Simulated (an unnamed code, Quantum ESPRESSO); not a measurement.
# Sn1-xHfxS2 sheet: cell size against composition

Does the cell follow a straight line between the end members?

Calculated with the unnamed code, PBEsol, PAW files of the set soft_1, cutoff 600 eV, Fermi–Dirac smearing 0.02 eV, k-mesh 5×5×2, no spin polarisation, no spin-orbit coupling.

Each composition is one ordered cell of the monolayer structure with 4 sites to fill (x is the share of Hf on the Sn sites), chosen so that its near-neighbour pairs are as close to random as the cell allows, with the vacuum held and the sheet relaxed in its plane. The cell at x = 0.5: a = 7.3182 Å, b = 7.2363 Å, c = 17.8985 Å, α = 90.00°, β = 90.00°, γ = 120.00°.

```
   x  formula  space group  √(area of the cell) (Å)
   0     SnS2        P-3m1                   6.7858
 0.5   HfSnS4          P-1                   6.7722
0.75  Hf3SnS8        P-3m1                   6.7371
   1     HfS2        P-3m1                   6.6951
```

**Question.** Fit the trend and give the value at x = 0.25, a row left out above.

The law is y = (1 − x) y0 + x y1 − b x(1 − x). With w = x(1 − x) and δ the distance of each inner row from the straight line, b = −Σδw/Σw².

```
   x       w       δ
 0.5  0.2500  0.0317
0.75  0.1875  0.0193
```

Σδw = 0.01156 and Σw² = 0.09766, so b = −0.1184 Å. At x = 0.25 the law gives 6.7853 Å. The run itself gives 6.7788 Å, so the estimate misses by 0.0065 Å, more than the largest misfit of the fitted rows (0.0029 Å).

At x = 0.5 the bowing term is 0.44 % of the value there, against 1.3 % between the ends, so the straight line needs the correction.

One small ordered cell stands for each composition, so a random alloy may differ.

The same fit over all rows at other levels or in other programs gives b = −0.0952 Å with PBEsol (Quantum ESPRESSO, GBRV).

Wall times in the study that this comes from, which may hold more runs than are used here, on shared hosts:

| program | run | level | formula | atoms | k-mesh | cutoff | hardware | wall time |
| --- | --- | --- | --- | --- | --- | --- | --- | --- |
| unnamed code | cell relaxation and bands | PBEsol | SnS2 | 12 | 5×5×2 | 600 eV | 4 threads of Arm Neoverse V1 | 2.9 min |
| unnamed code | cell relaxation and bands | PBEsol | HfSn3S8 | 12 | 5×5×2 | 600 eV | 4 threads of Arm Neoverse V1 | 3.3 min |
| unnamed code | cell relaxation and bands | PBEsol | HfSnS4 | 12 | 5×5×2 | 600 eV | 4 threads of Arm Neoverse V2 | 4.7 min |
| unnamed code | cell relaxation | PBEsol | Hf3SnS8 | 12 | 5×5×2 | 600 eV | 4 threads of Arm Neoverse N1 | 5.1 min |
| unnamed code | cell relaxation and bands | PBEsol | HfS2 | 12 | 5×5×2 | 600 eV | 4 threads of Arm Neoverse V1 | 3.5 min |
| unnamed code | cell relaxation | PBE-D3(BJ) | HfS2 | 3 | 9×9×5 | 600 eV | 4 threads of Arm Neoverse V1 | 9.8 s |
| unnamed code | cell relaxation | PBE-D3(BJ) | SnS2 | 3 | 9×9×5 | 600 eV | 4 threads of Arm Neoverse V1 | 9.5 s |

[Logs are printed without paths, hosts, clocks, repeated set-up lines and the standing remarks that a program may print on its own settings, such as how far it seeks lower states.]

[This study's Quantum ESPRESSO runs used version 7.5.]
